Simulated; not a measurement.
## MnRh: parallel and opposed starts

Aim: find out whether MnRh carries moments, and which collinear order costs least.

Method: PBEsol; plane-wave spin-polarised DFT, collinear, default PAW files, self-consistent single point.

In doubt: couplings from runs with rigid moments are approximate, which bears on exchange couplings and what follows from them.

**1. Starting point**

Symmetry: P4/mmm, No. 123, tetragonal system. Conventional cell: a = 2.779 Å, b = 2.779 Å, c = 3.560 Å, α = 90.00°, β = 90.00°, γ = 90.00°. Nearest to Mn lie 8 Rh at 2.65 Å and 4 Mn at 2.78 Å. Nearest to Rh lie 8 Mn at 2.65 Å and 4 Rh at 2.78 Å. Farther neighbours are not listed.

As a file:

```cif
data_structure
_symmetry_space_group_name_H-M 'P 1'
_symmetry_Int_Tables_number 1
_cell_length_a 2.7789
_cell_length_b 2.7789
_cell_length_c 3.5600
_cell_angle_alpha 90.000
_cell_angle_beta 90.000
_cell_angle_gamma 90.000
_cell_volume 27.49
loop_
_atom_site_label
_atom_site_type_symbol
_atom_site_fract_x
_atom_site_fract_y
_atom_site_fract_z
_atom_site_occupancy
Mn1 Mn 0.00000 0.00000 0.00000 1
Rh2 Rh 0.50000 0.50000 0.50000 1
```

**2. Run 1 (ferro +)**

The first start has every moment pointing the same way.

The input, input.yaml:

```yaml
crystal:
  lattice:
    - [2.7789296501, 0.0, 0.0]
    - [0.0, 2.7789296501, 0.0]
    - [0.0, 0.0, 3.56]
  atoms:
    - { symbol: Mn, position: [0.0, 0.0, 0.0], spin: 3.5 }
    - { symbol: Rh, position: [0.5, 0.5, 0.5] }
magnetization:
  spin_polarized: true
kpoints:
  mp_grid: { grid: [14, 14, 10] }
hamiltonian:
  xc: pbesol
scf:
  occupations: { method: fermi_dirac, width: 0.15 }
  lower_state_search: "off"
checkpoint:
  write: ground.run
  compress: false
  write_wavefunctions: false
  write_every: 100000
```

On the command line:

```bash
$ dft run input.yaml --threads 2 --pin off --max-ram 5120MiB --backend cpu --events-out ev --progress --plain --runs-dir out
```

Numbers of over 12 decimals in the logs are rounded to 6 here.

The program printed:

```text
Engine: dft, aarch64-unknown-linux-gnu
Pseudopotentials: kind: paw
Pseudopotential: Mn, paw, valence charge 15, recommended cutoff 420 eV (normal), Mn.paw
Pseudopotential: Rh, paw, valence charge 17, recommended cutoff 420 eV (normal), Rh.paw
Functional definition: PBEsol
  exchange = pbesol_x
  correlation = pbesol_c
Crystal: 2 atoms, lattice volume = 27.492 Å³
Basis set: ecut = 420 eV, 543 PW (Γ)
Bands: 22, of which v1, the nominal top of the filled ones, is band 16 counted from 1 (15 counted from 0)
Symmetry: 16 space group operations
Space group: P4/mmm (ITA 123), of the structure as read, at distance tolerance 3.0e-5 Å
Magnetic group: BNS 123.339 (UNI 999), of the structure as read, at distance tolerance 3.0e-5 Å
k-points: 216 of 1960
Non-local potential: Mn, projectors of the file, l = 0: 3, l = 1: 2, l = 2: 3, l = 3: 1
Non-local potential: Rh, projectors of the file, l = 0: 3, l = 1: 2, l = 2: 2, l = 3: 1
PAW form: soft (Blöchl's): semilocal exchange-correlation on the pseudo side does not see the compensation charge
PAW frozen core: Mn, regenerated for the run's functional, and the local potential with it (the file was generated under x = pbe(κ = 0.804, μ = 0.219515), c = pbe(β = 0.066725))
PAW frozen core: Rh, regenerated for the run's functional, and the local potential with it (the file was generated under x = pbe(κ = 0.804, μ = 0.219515), c = pbe(β = 0.066725))
PAW one-centre angular grid: Mn, 590 points (default); XC on 64 Gauss nodes
PAW one-centre angular grid: Rh, 590 points (default); XC on 64 Gauss nodes
Initial density: superposition of atomic densities (chi_scale 0.1, normalization cell)
Starting moments: Σ|m| = 3.5 μB on 1 of 2 sites
Initial wavefunctions: pseudopotential atomic-orbital guess
Functional: x = pbesol(κ = 0.804, μ = 0.123457), c = pbesol(β = 0.046)
SCF iter   1: F=—  HF=-10209.276801 eV  |F-HF|=—  |Δ(HF+E_count)|=         —  Δρ=1.38e-1 (↑9.73e-2 ↓1.38e-1)  dr2=2.06e1  dr2_m=5.07e-1  M=2.461 μB ∫|m|=2.766 μB  β_m=0.30  ethr=3.10e-3  ⟨swp⟩=4.3  Hψ=34537  notcnv=0
preconditioner: auto → none  [metal: Δε(μ)=0.004 eV  Ē_g=7.556 eV  σ=0.150 eV  W_gap=0.01  n_scr=6 (ndim 8)  ℏωp=28.3 eV  f_vac=0.000  D(μ)=2.79/eV (n_scr^D=36)  sad-step TF]
SCF iter   2: F=—  HF=-10208.120255 eV  |F-HF|=—  |Δ(HF+E_count)|=    1.16e0  Δρ=9.69e-2 (↑9.69e-2 ↓4.76e-2)  dr2=5.18e0  dr2_m=1.88e-1  M=3.120 μB ∫|m|=3.208 μB  β_m=0.30  ethr=3.10e-3  ⟨swp⟩=3.2  Hψ=21899  notcnv=0
SCF iter   3: F=—  HF=-10207.556289 eV  |F-HF|=—  |Δ(HF+E_count)|=   5.64e-1  Δρ=2.08e-2 (↑1.61e-2 ↓2.08e-2)  dr2=3.26e-1  dr2_m=1.41e-2  M=3.211 μB ∫|m|=3.351 μB  β_m=0.30  ethr=3.10e-3  ⟨swp⟩=2.8  Hψ=20255  notcnv=0
SCF iter   4: F=—  HF=-10207.538101 eV  |F-HF|=—  |Δ(HF+E_count)|=   1.82e-2  Δρ=9.39e-3 (↑9.21e-3 ↓9.39e-3)  dr2=1.48e-2  dr2_m=8.31e-3  M=3.288 μB ∫|m|=3.406 μB  β_m=0.30  ethr=1.02e-3  ⟨swp⟩=2.0  Hψ=12970  notcnv=0
SCF iter   5: F=—  HF=-10207.548355 eV  |F-HF|=—  |Δ(HF+E_count)|=   1.03e-2  Δρ=5.82e-3 (↑5.05e-3 ↓5.82e-3)  dr2=1.27e-2  dr2_m=5.32e-3  M=3.300 μB ∫|m|=3.417 μB  β_m=0.30  ethr=4.64e-5  ⟨swp⟩=2.4  Hψ=13955  notcnv=0
Mixer restart at iter 5: flushing history
spin-set hold released at iteration 5 (the charge has settled, or the pull on large starting moments outlasts its swing): the magnetisation degrees of freedom join the quasi-Newton model from the next iteration; the mixer history was flushed
SCF iter   6: F=—  HF=-10207.556861 eV  |F-HF|=—  |Δ(HF+E_count)|=   8.51e-3  Δρ=9.22e-3 (↑7.98e-3 ↓9.22e-3)  dr2=9.22e-2  dr2_m=3.15e-3  M=3.257 μB ∫|m|=3.390 μB  β_m=0.14  ethr=3.96e-5  ⟨swp⟩=2.1  Hψ=14508  notcnv=0  recentre
SCF iter   7: F=—  HF=-10207.549771 eV  |F-HF|=—  |Δ(HF+E_count)|=   7.09e-3  Δρ=4.77e-3 (↑4.29e-3 ↓4.77e-3)  dr2=7.33e-3  dr2_m=3.98e-3  M=3.301 μB ∫|m|=3.419 μB  β_m=0.03  ethr=3.96e-5  ⟨swp⟩=2.1  Hψ=13843  notcnv=0
SCF iter   8: F=—  HF=-10207.549975 eV  |F-HF|=—  |Δ(HF+E_count)|=   2.05e-4  Δρ=3.92e-3 (↑3.39e-3 ↓3.92e-3)  dr2=1.70e-4  dr2_m=3.33e-3  M=3.293 μB ∫|m|=3.414 μB  β_m=0.08  ethr=2.29e-5  ⟨swp⟩=1.0  Hψ=10704  notcnv=0
SCF iter   9: F=—  HF=-10207.552988 eV  |F-HF|=—  |Δ(HF+E_count)|=   3.01e-3  Δρ=2.17e-3 (↑1.79e-3 ↓2.17e-3)  dr2=9.19e-5  dr2_m=9.71e-4  M=3.297 μB ∫|m|=3.420 μB  β_m=0.17  ethr=5.31e-7  ⟨swp⟩=2.0  Hψ=16759  notcnv=0
SCF iter  10: F=—  HF=-10207.554141 eV  |F-HF|=—  |Δ(HF+E_count)|=   1.15e-3  Δρ=4.82e-4 (↑4.27e-4 ↓4.82e-4)  dr2=1.21e-5  dr2_m=4.46e-5  M=3.303 μB ∫|m|=3.429 μB  β_m=0.58  ethr=2.87e-7  ⟨swp⟩=2.0  Hψ=17153  notcnv=0
SCF iter  11: F=—  HF=-10207.554159 eV  |F-HF|=—  |Δ(HF+E_count)|=   1.73e-5  Δρ=2.76e-4 (↑2.17e-4 ↓2.76e-4)  dr2=1.21e-5  dr2_m=1.21e-5  M=3.304 μB ∫|m|=3.429 μB  β_m=0.75  ethr=3.78e-8  ⟨swp⟩=2.0  Hψ=16425  notcnv=0
SCF iter  12: F=—  HF=-10207.554165 eV  |F-HF|=—  |Δ(HF+E_count)|=   6.30e-6  Δρ=5.54e-5 (↑5.54e-5 ↓4.84e-5)  dr2=1.08e-6  dr2_m=3.44e-7  M=3.305 μB ∫|m|=3.429 μB  β_m=0.74  ethr=3.77e-8  ⟨swp⟩=2.1  Hψ=13433  notcnv=0
SCF iter  13: F=—  HF=-10207.554165 eV  |F-HF|=—  |Δ(HF+E_count)|=   1.42e-7  Δρ=2.65e-5 (↑2.65e-5 ↓1.38e-5)  dr2=2.16e-7  dr2_m=7.04e-8  M=3.306 μB ∫|m|=3.429 μB  β_m=0.78  ethr=3.37e-9  ⟨swp⟩=2.1  Hψ=14484  notcnv=0
SCF iter  14: F=-10207.554165 eV  HF=-10207.554165 eV  |F-HF|=3.95e-8  |Δ(HF+E_count)|=   6.28e-9  Δρ=8.95e-6 (↑8.95e-6 ↓6.60e-6)  dr2=4.91e-8  dr2_m=6.88e-9  M=3.306 μB ∫|m|=3.429 μB  ethr=3.13e-10  ⟨swp⟩=2.0  Hψ=18211  notcnv=0
SCF 1 converged in 14 iterations: F = -10207.554165 eV  dr2 = 4.91e-8
  greatest PAW one-centre occupation: 1.001 electrons in one spin orbital (limit 2), on the Mn atom at site 0 (counted from 0), in its partial waves of l = 1
SCF converged after 14 iterations
Magnetization: 3.3056 μB (17.6528 up, 14.3472 down)
Absolute magnetization: 3.4259 μB (∫|ρ↑−ρ↓|, with the PAW one-centre terms)
Spin contamination: 0.1769 ħ² per cell (⟨S²⟩ above its minimum at these occupations)
Per-site moments (μB) at R_I (Å): [(3.134580, 1.093679), (0.086430, 1.093679)]
Free energy (F): -10207.554165 eV
Harris-Foulkes:  -10207.554165 eV  (|F-HF|=3.95e-8)
Internal energy: -10207.362642 eV  (E = F + TS)
E sigma→0 (E₀):  -10207.458403 eV
Entropy (-TS):   -0.191523 eV (-95.761 meV/atom)
Fermi energy:    18.790211 eV
--- Per-component energies (eV) ---
  E_band       = -320.103844
  E_kinetic    = 874.881710
  E_local      = -3402.391537  (includes V_loc(G=0)·N_el)
  E_nonlocal   = 602.272389
  E_hartree    = 1298.745634
  E_xc         = -332.651091
  E_vxc        = -421.942375  (∫ρ·V_xc dr)
  E_paw        = -4795.188542  (= ΣΔE_a)
  E_vpaw       = -570.410227  (= ΣTr[D̂ρ^β])
  E_aug_tail   = 0.000813  (compensation charges beyond the density's cutoff)
  E_ewald      = -4453.477867
  E_core_change = 0.445850  (= ΣΔE_core)
  E_smearing   = -0.191523  (= −TS)
  E_closure    = -0.000000  (closes the sum)
  Σ components = -10207.554165   (vs F -10207.554165, Δ=0.00e0)
```

Wall time 7.6 s (2 threads of Arm Neoverse V2, shared host); peak memory 0.44 GiB.

Site moment by atom:

```
atom  site moment (μB)
 Mn1              3.13
 Rh2              0.09
```

The run ends ferromagnetic, with moments up to 3.13 μB.

**3. Run 2 (antiferro q=(0,1/2,1/2) +−)**

Wavevectors q are in fractions of the reciprocal vectors of the first cell as typed.

Opposed moments come next.

This order needs a doubled cell of 4 atoms.

input.yaml, the sections that differ from step 2:

```yaml
crystal:
  lattice:
    - [2.7789296501, 0.0, 0.0]
    - [0.0, 5.5578593002, 0.0]
    - [0.0, 2.7789296501, 3.56]
  atoms:
    - { symbol: Mn, position: [0.0, 0.0, 0.0], spin: 3.5 }
    - { symbol: Mn, position: [0.0, 0.5, 0.0], spin: -3.5 }
    - { symbol: Rh, position: [0.5, 0.0, 0.5] }
    - { symbol: Rh, position: [0.5, 0.5, 0.5] }
kpoints:
  mp_grid: { grid: [13, 10, 10] }
# magnetization, hamiltonian, scf, checkpoint: as in step 2
```

The program printed:

```text
band count auto-derived: 44 (N_el = 64.0; filled up to band 32; 43 by the electrons, moments and atoms)
[...]
Crystal: 4 atoms, lattice volume = 54.984 Å³
Basis set: ecut = 420 eV, 1071 PW (Γ)
Bands: 44, of which v1, the nominal top of the filled ones, is band 32 counted from 1 (31 counted from 0)
Symmetry: 8 space group operations
[...]
k-points: 217 of 1300
[...]
Starting moments: Σ|m| = 7 μB on 2 of 4 sites
Starting magnetic order: antiferromagnet; a translation exchanges its spin sublattices: spin-degenerate at every k-point
[...]
SCF iter   1: F=—  HF=-20418.729171 eV  |F-HF|=—  |Δ(HF+E_count)|=         —  Δρ=1.15e-1 (↑1.15e-1 ↓1.15e-1)  dr2=3.85e1  dr2_m=9.20e-1  M=0.000 μB ∫|m|=5.640 μB  β_m=0.30  ethr=3.10e-3  ⟨swp⟩=5.2  Hψ=30670  notcnv=0  defer=103
[...]
spin=Collinear: Kerker preconditioning applied to the charge; magnetization (m = ρ↑ − ρ↓) channel mixes plain (no charge-response kernel on spin).
SCF iter   2: F=—  HF=-20416.500143 eV  |F-HF|=—  |Δ(HF+E_count)|=    2.23e0  Δρ=7.13e-2 (↑7.13e-2 ↓7.13e-2)  dr2=9.25e0  dr2_m=2.46e-1  M=0.000 μB ∫|m|=6.556 μB  β_m=0.30  ethr=3.10e-3  ⟨swp⟩=3.0  Hψ=20383  notcnv=0  defer=193
[...]
SCF iter  13: F=-20415.415794 eV  HF=-20415.415794 eV  |F-HF|=5.24e-10  |Δ(HF+E_count)|=   2.87e-9  Δρ=5.11e-7 (↑5.11e-7 ↓5.11e-7)  dr2=6.73e-10  dr2_m=1.00e-11  M=0.000 μB ∫|m|=6.935 μB  ethr=5.93e-11  ⟨swp⟩=1.0  Hψ=20201  notcnv=0
SCF 1 converged in 13 iterations: F = -20415.415794 eV  dr2 = 6.73e-10
[...]
SCF converged after 13 iterations
an eigenvalue changed by more than its tolerance at an iteration that met the thresholds in force, so the SCF went on 1 time: the last check found none over its tolerance
Magnetization: 0.0000 μB (32.0000 up, 32.0000 down)
Absolute magnetization: 6.9368 μB (∫|ρ↑−ρ↓|, with the PAW one-centre terms)
[...]
Per-site moments (μB) at R_I (Å): [(3.188858, 1.093679), (-3.188858, 1.093679), (-6.356694410290356e-17, 1.093679), (6.356694410290356e-17, 1.093679)]
Free energy (F): -20415.415794 eV
[...]
Internal energy: -20415.112406 eV  (E = F + TS)
E sigma→0 (E₀):  -20415.264100 eV
Entropy (-TS):   -0.303388 eV (-75.847 meV/atom)
Fermi energy:    18.844340 eV
[...]
```

It took 19 s on 2 threads; peak memory 0.79 GiB; 34 s of CPU time.

Site moment by atom:

```
atom  site moment (μB)
 Mn1              3.19
 Mn2             -3.19
 Rh3              0.00
 Rh4              0.00
```

The run ends antiferromagnetic, with moments up to 3.19 μB, 76.9 meV an atom below the first run in free energy.

**4. Run 3 (antiferro q=(0,1/2,0) +−)**

A self-consistent run from these starting moments shows which magnetic state they lead to.

This order needs a doubled cell of 4 atoms.

This run holds the same structure in another cell (c 4.516 → 3.560 Å, α 52.0 → 90.0°).

input.yaml, the sections that differ from step 3:

```yaml
crystal:
  lattice:
    - [2.7789296501, 0.0, 0.0]
    - [0.0, 5.5578593002, 0.0]
    - [0.0, 0.0, 3.56]
  atoms:
    - { symbol: Mn, position: [0.0, 0.0, 0.0], spin: 3.5 }
    - { symbol: Mn, position: [0.0, 0.5, 0.0], spin: -3.5 }
    - { symbol: Rh, position: [0.5, 0.25, 0.5] }
    - { symbol: Rh, position: [0.5, 0.75, 0.5] }
kpoints:
  mp_grid: { grid: [14, 7, 10] }
# magnetization, hamiltonian, scf, checkpoint: as in step 3
```

The program printed:

```text
[...]
Crystal: 4 atoms, lattice volume = 54.984 Å³
Basis set: ecut = 420 eV, 1073 PW (Γ)
Bands: 44, of which v1, the nominal top of the filled ones, is band 32 counted from 1 (31 counted from 0)
Symmetry: 8 space group operations
[...]
k-points: 192 of 980
[...]
Starting moments: Σ|m| = 7 μB on 2 of 4 sites
[...]
Absolute magnetization: 6.7062 μB (∫|ρ↑−ρ↓|, with the PAW one-centre terms)
[...]
Per-site moments (μB) at R_I (Å): [(3.122816, 1.093679), (-3.122816, 1.093679), (2.344335974056053e-17, 1.093679), (-1.3104464193711623e-17, 1.093679)]
Free energy (F): -20415.380864 eV
[...]
Internal energy: -20415.027303 eV  (E = F + TS)
E sigma→0 (E₀):  -20415.204084 eV
Entropy (-TS):   -0.353561 eV (-88.390 meV/atom)
Fermi energy:    18.695177 eV
[...]
[key lines of the parts left out:]
SCF converged after 12 iterations
Magnetization: 0.0000 μB (32.0000 up, 32.0000 down)
```

It took 13 s on 2 threads; peak memory 0.73 GiB.

Site moment by atom:

```
atom  site moment (μB)
 Mn1              3.12
 Mn2             -3.12
 Rh3              0.00
 Rh4              0.00
```

The run ends antiferromagnetic, with moments up to 3.12 μB, 68.1 meV an atom below the first run in free energy.

**5. Order 4, typed as antiferro q=(0,0,1/2) +−**

A self-consistent run from these starting moments shows which magnetic state they lead to.

The cell is doubled to 4 atoms to hold this order.

This run holds the same structure in another cell (b 5.558 → 2.779 Å, c 3.560 → 7.120 Å).

input.yaml, the sections that differ from step 4:

```yaml
crystal:
  lattice:
    - [2.7789296501, 0.0, 0.0]
    - [0.0, 2.7789296501, 0.0]
    - [0.0, 0.0, 7.12]
  atoms:
    - { symbol: Mn, position: [0.0, 0.0, 0.0], spin: 3.5 }
    - { symbol: Mn, position: [0.0, 0.0, 0.5], spin: -3.5 }
    - { symbol: Rh, position: [0.5, 0.5, 0.25] }
    - { symbol: Rh, position: [0.5, 0.5, 0.75] }
kpoints:
  mp_grid: { grid: [14, 14, 5] }
# magnetization, hamiltonian, scf, checkpoint: as in step 4
```

The program printed:

```text
[...]
Crystal: 4 atoms, lattice volume = 54.984 Å³
Basis set: ecut = 420 eV, 1099 PW (Γ)
Bands: 44, of which v1, the nominal top of the filled ones, is band 32 counted from 1 (31 counted from 0)
Symmetry: 16 space group operations
[...]
k-points: 108 of 980
[...]
Starting moments: Σ|m| = 7 μB on 2 of 4 sites
[...]
Absolute magnetization: 6.9463 μB (∫|ρ↑−ρ↓|, with the PAW one-centre terms)
[...]
Per-site moments (μB) at R_I (Å): [(3.195010, 1.093679), (-3.195010, 1.093679), (-7.244326966523596e-17, 1.093679), (1.05368622972485e-16, 1.093679)]
Free energy (F): -20415.170735 eV
[...]
Internal energy: -20414.812017 eV  (E = F + TS)
E sigma→0 (E₀):  -20414.991376 eV
Entropy (-TS):   -0.358718 eV (-89.679 meV/atom)
Fermi energy:    18.789804 eV
[...]
[key lines of the parts left out:]
SCF converged after 12 iterations
Magnetization: 0.0000 μB (32.0000 up, 32.0000 down)
```

It took 7.2 s on 2 threads; peak memory 0.55 GiB.

The run ends antiferromagnetic, with moments up to 3.20 μB, 15.6 meV an atom below the first run in free energy.

**6. Ranking**

Lowest of the starts tried; no proof of the ground state. Ranking, by row:

```
               typed order        final state  order kept  energy over the lowest (meV an atom)  energy (meV a magnetic atom)  largest moment (μB)  net moment (μB a cell)  atoms
antiferro q=(0,1/2,1/2) +-  antiferromagnetic         yes                                     0                             0                3.189                       0      4
  antiferro q=(0,1/2,0) +-  antiferromagnetic         yes                                 8.732                         17.46                3.123                       0      4
  antiferro q=(0,0,1/2) +-  antiferromagnetic         yes                                 61.27                         122.5                3.195                       0      4
                   ferro +      ferromagnetic         yes                                 76.87                         153.7                3.135                   3.306      2
```

**7. Against a Heisenberg model**

Couplings from a run on the lowest state (rigid moments), the nearest shells, then any above a tenth of the largest J:

```
 pair  distance (Å)  mean J (meV)  range within the shell (meV)
Mn–Mn          2.78         -34.0                            13
Mn–Mn          3.56          9.36                             0
Mn–Mn          3.93        -0.561                             0
Mn–Mn          4.52         -5.44                           1.4
Mn–Mn          5.30          2.66                             0
Mn–Mn          5.56         -2.17                           4.2
Mn–Mn          6.21        -0.222                          0.17
Mn–Mn          6.60        -0.138                          0.14
```

With E = −Σ J e·e over ordered pairs, summed pair by pair out to 10.96 Å, the orders cost (meV a magnetic atom):

```
               typed order  self-consistent  from the couplings
antiferro q=(0,1/2,1/2) +-              0.0                 0.0
  antiferro q=(0,1/2,0) +-             17.5                 1.8
  antiferro q=(0,0,1/2) +-            122.5               103.5
                   ferro +            153.7               118.1
```

**8. Summary of results**

```yaml
lowest_state_found: antiferromagnetic (typed antiferro q=(0,1/2,1/2) +−)
largest_site_moment_in_that_state: 3.19 μB
net_moment_a_cell_in_that_state: 0 μB
next_state: antiferromagnetic, 17.5 meV a magnetic atom higher
```

**Reading.** Of the runs that finished, the antiferromagnetic state from the start «antiferro q=(0,1/2,1/2) +−» lies lowest, with moments up to 3.19 μB, 17 meV a magnetic atom below the next, another antiferromagnetic state. The moments on Mn change by no more than 3 % between the orders, so they keep their size. A coupling run on the lowest state with moments reads a negative rotation (-486 meV a cell at q = (-0.50, 0.08, -0.46) of its cell, a point of a coarse mesh), so another order, collinear or not, may lie lower; for orders in the ranking the self-consistent energies outweigh this reading. The couplings rank the orders as the self-consistent runs do; the largest miss is 35.6 meV, on an order at 154 meV. These are free energies at a smearing of 0.15 eV; extrapolated to zero width the step to the next state is 30.0 meV a magnetic atom.

**Limits.** The k meshes of the cells are not all equivalent, which blurs small differences. Only free energies at a smearing of 0.15 eV are compared; with states at the Fermi level the differences shift at zero width. Only 4 distinct collinear end states were compared; further patterns, canted and longer-period orders are not in the ranking. The cell is a database entry; whether it is the phase that this substance takes at low temperature was not checked, so the results belong to this structure alone. The program's own search for lower states was off in the run that this rests on.

[Logs and program files are shortened in this print: banners, set-up blocks, solver, clock and traceback lines can be left out without a mark of their own.]

[Logs are printed without paths, hosts, clocks, repeated set-up lines and the standing remarks that a program may print on its own settings, such as how far it seeks lower states.]

[Hosts, paths, dates, database ids (printed as entryN), source tags and the programs' standing remarks are cut or masked in the printed files.]

[Where a cell is said to come from a database of computed structures, the database is the Materials Project.]
